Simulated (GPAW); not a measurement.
An input for GPAW 26.7.0 (CdS (Hawleyite)):

```python
import json
import numpy as np
from gpaw.mpi import world
from gpaw import GPAW

path = [[0.000000, 0.000000, 0.000000],
    [-0.062500, -0.062500, 0.000000],
    [-0.125000, -0.125000, 0.000000],
    [-0.187500, -0.187500, 0.000000],
    [-0.250000, -0.250000, 0.000000],
    [-0.312500, -0.312500, 0.000000],
    [-0.375000, -0.375000, 0.000000],
    [-0.437500, -0.437500, 0.000000],
    [-0.500000, -0.500000, 0.000000],
    [-0.484375, -0.484375, 0.031250],
    [-0.468750, -0.468750, 0.062500],
    [-0.453125, -0.453125, 0.093750],
    [-0.437500, -0.437500, 0.125000],
    [-0.421875, -0.421875, 0.156250],
    [-0.406250, -0.406250, 0.187500],
    [-0.390625, -0.390625, 0.218750],
    [-0.375000, -0.375000, 0.250000],
    [-0.375000, 0.000000, 0.375000],
    [-0.328125, 0.000000, 0.328125],
    [-0.281250, 0.000000, 0.281250],
    [-0.234375, 0.000000, 0.234375],
    [-0.187500, 0.000000, 0.187500],
    [-0.140625, 0.000000, 0.140625],
    [-0.093750, 0.000000, 0.093750],
    [-0.046875, 0.000000, 0.046875],
    [0.000000, 0.000000, 0.000000],
    [0.000000, 0.000000, 0.062500],
    [0.000000, 0.000000, 0.125000],
    [0.000000, 0.000000, 0.187500],
    [0.000000, 0.000000, 0.250000],
    [0.000000, 0.000000, 0.312500],
    [0.000000, 0.000000, 0.375000],
    [0.000000, 0.000000, 0.437500],
    [0.000000, 0.000000, 0.500000],
    [-0.062500, -0.031250, 0.468750],
    [-0.125000, -0.062500, 0.437500],
    [-0.187500, -0.093750, 0.406250],
    [-0.250000, -0.125000, 0.375000],
    [-0.312500, -0.156250, 0.343750],
    [-0.375000, -0.187500, 0.312500],
    [-0.437500, -0.218750, 0.281250],
    [-0.500000, -0.250000, 0.250000],
    [-0.500000, -0.281250, 0.218750],
    [-0.500000, -0.312500, 0.187500],
    [-0.500000, -0.343750, 0.156250],
    [-0.500000, -0.375000, 0.125000],
    [-0.500000, -0.406250, 0.093750],
    [-0.500000, -0.437500, 0.062500],
    [-0.500000, -0.468750, 0.031250],
    [-0.500000, -0.500000, 0.000000]]
calc = GPAW('gs.gpw').fixed_density(kpts=path,
    symmetry='off',
    nbands=19,
    convergence={'bands': 15},
    txt='bands.txt')
res = {}
kpts = calc.get_ibz_k_points()
res['kpts'] = kpts
res['eigenvalues'] = [calc.get_eigenvalues(kpt=k) for k in range(len(kpts))]
res['n_electrons'] = calc.get_number_of_electrons()

if world.rank == 0:
    with open('result.json', 'w') as f:
        json.dump(res, f, default=lambda x: x.tolist())
```

```sh
mpirun -n 4 gpaw python run.py
```

**Question.** Estimate wall time and host memory on 4 MPI ranks of Intel Xeon Platinum 8259CL at 2.50GHz (Skylake/Cascade Lake), shared host.

It took 17 s; on shared hardware allow 8.5 s to 34 s. Peak host memory was 0.68 GiB.

[Paths, hosts, dates, memory and timing lines, banners, echoed tables and standing remarks are left out of the program output.]

[Logs are printed without paths, hosts, clocks, repeated set-up lines and the standing remarks that a program may print on its own settings, such as how far it seeks lower states.]

[Runs of the session that timed out or met a known fault of the program may be left out.]

[Hosts, paths, dates, database ids (printed as entryN), source tags and the programs' standing remarks are cut or masked in the printed files.]
